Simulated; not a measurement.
# Calculated records

```cif
data_p
_symmetry_space_group_name_H-M 'P 1'
_symmetry_Int_Tables_number 1
_cell_length_a 4.4211
_cell_length_b 3.3060
_cell_length_c 17.1308
_cell_angle_alpha 90.000
_cell_angle_beta 90.000
_cell_angle_gamma 90.000
_cell_volume 250.39
loop_
_atom_site_label
_atom_site_type_symbol
_atom_site_fract_x
_atom_site_fract_y
_atom_site_fract_z
_atom_site_occupancy
P1 P 0.41791 0.00000 0.56189 1
P2 P 0.08209 0.50000 0.56189 1
P3 P 0.91791 0.50000 0.43811 1
P4 P 0.58209 0.00000 0.43811 1
_calc_subject 'Monolayer P: surface electronic structure'
_calc_method 'DFT, PBE, plane-wave PAW, default files, scalar-relativistic'
_calc_program 'unnamed code'
_calc_settings_of_one_run 'cutoff 420 eV, 6×8×1 k-mesh, Fermi-Dirac occupations, smearing width 0.02 eV, photon energies (21.2, 60, 1486.7, 5950) eV, gaussian fwhm 0.1 eV, lorentzian fwhm at zero 0.2 eV, lorentzian slope 0.08 eV per eV, sample temperature 20 K, light unpolarised, analyser angle 90 deg from the beam (unpolarised) or the polarisation (linear), emission gaussian fwhm 0.2 eV, emission angle 45 deg from the normal, DOS method Gaussian, spectral half width 0.1 eV, supercell matrix ([1, 0, 0], [0, 1, 0], [0, 0, 1]), primitive lattice ([4.421104, 0.0, 0.0], [0.0, 3.305993, 0.0], [0.0, 0.0, 17.130768]) Å, paw'
_calc_cost '4 runs, 38 s in all on 2 threads of Arm Neoverse V2, shared host (the runs of this entry)'
_calc_notes 'The affinity uses the Kohn–Sham gap, which is too small, so the true affinity is lower and the true ionisation potential usually higher.'
_calc_ionisation_potential '4.91 eV'
_calc_electron_affinity_kohn_sham '4.16 eV'
```

[Logs are printed without paths, hosts, clocks, repeated set-up lines and the standing remarks that a program may print on its own settings, such as how far it seeks lower states.]

[Hosts, paths, dates, database ids (printed as entryN), source tags and the programs' standing remarks are cut or masked in the printed files.]

[Maps of the electrostatic potential energy from the program leave out the sawtooth potential of an applied field or a dipole correction, so their vacuum need not be flat; work functions include it.]
